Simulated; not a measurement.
Entries from a set of simulations; values are calculated unless marked as measured.

### CuO2 sheet: optical absorption

The cell holds 6 atoms: 2 Cu and 4 O. Its edges and angles: a = 2.793 Å, b = 4.297 Å, c = 19.070 Å, α = 90.0°, β = 90.0°, γ = 90.0°. It derives from CuO2. One layer cut from layered CuO2. Vacuum lies along c.

```xyz
6
Lattice="2.7930 0.0000 0.0000 0.0000 4.2966 0.0000 0.0000 0.0000 19.0700" Properties=species:S:1:pos:R:3
Cu    0.0000    0.0000   10.3934
Cu    1.3965    2.1483    8.6766
O     0.0000    2.1483    9.9467
O     0.0000    2.1483    7.5023
O     1.3965    0.0000    9.1233
O     1.3965    0.0000   11.5677
```

```
method                    : DFT, PBE, plane-wave PAW, default files, scalar-relativistic, independent-particle optical response without local fields (and 2 further levels or steps)
program                   : unnamed code
settings of one run       : response mesh 18×12×1, line width 0.1 eV, carrier damping 0.03 eV, cutoff 420 eV, Fermi-Dirac occupations, smearing width 0.1 eV, geometry relaxed
cost                      : 3 runs, 2.8 min in all on 4 threads of Arm Neoverse V1, shared host (the runs of this entry)
notes                     : This run has no spin polarisation, although Cu can carry a moment. Values taken over the cell’s volume include its vacuum. The program’s warnings: optics band completion and optics on partly filled bands. The Fermi-Dirac width of 0.1 eV acts as an electron temperature of 1200 K in the carriers’ term. The carriers’ damping of 0.03 eV is typed, not computed; it shapes the response at the lowest energies. The run has no spin polarisation; magnetic order or correlation, untested here, could change the spectrum.
gap on the path           : 0 eV
strongest absorbance peak : 2.02 eV
peak absorbance           : 21.3 %
```

At this level (PBE, independent particles) the CuO2 sheet is metallic or nearly so and absorbs 13.3 % of green light at normal incidence (E ∥ x). In the base run the highest peak of the absorbance, the carriers’ rise at the lowest energies apart, is 21.3 % of normally incident light, at 2.02 eV (E ∥ x, up to 12 eV).

[Logs are printed without paths, hosts, clocks, repeated set-up lines and the standing remarks that a program may print on its own settings, such as how far it seeks lower states.]

[Hosts, paths, dates, database ids (printed as entryN), source tags and the programs' standing remarks are cut or masked in the printed files.]
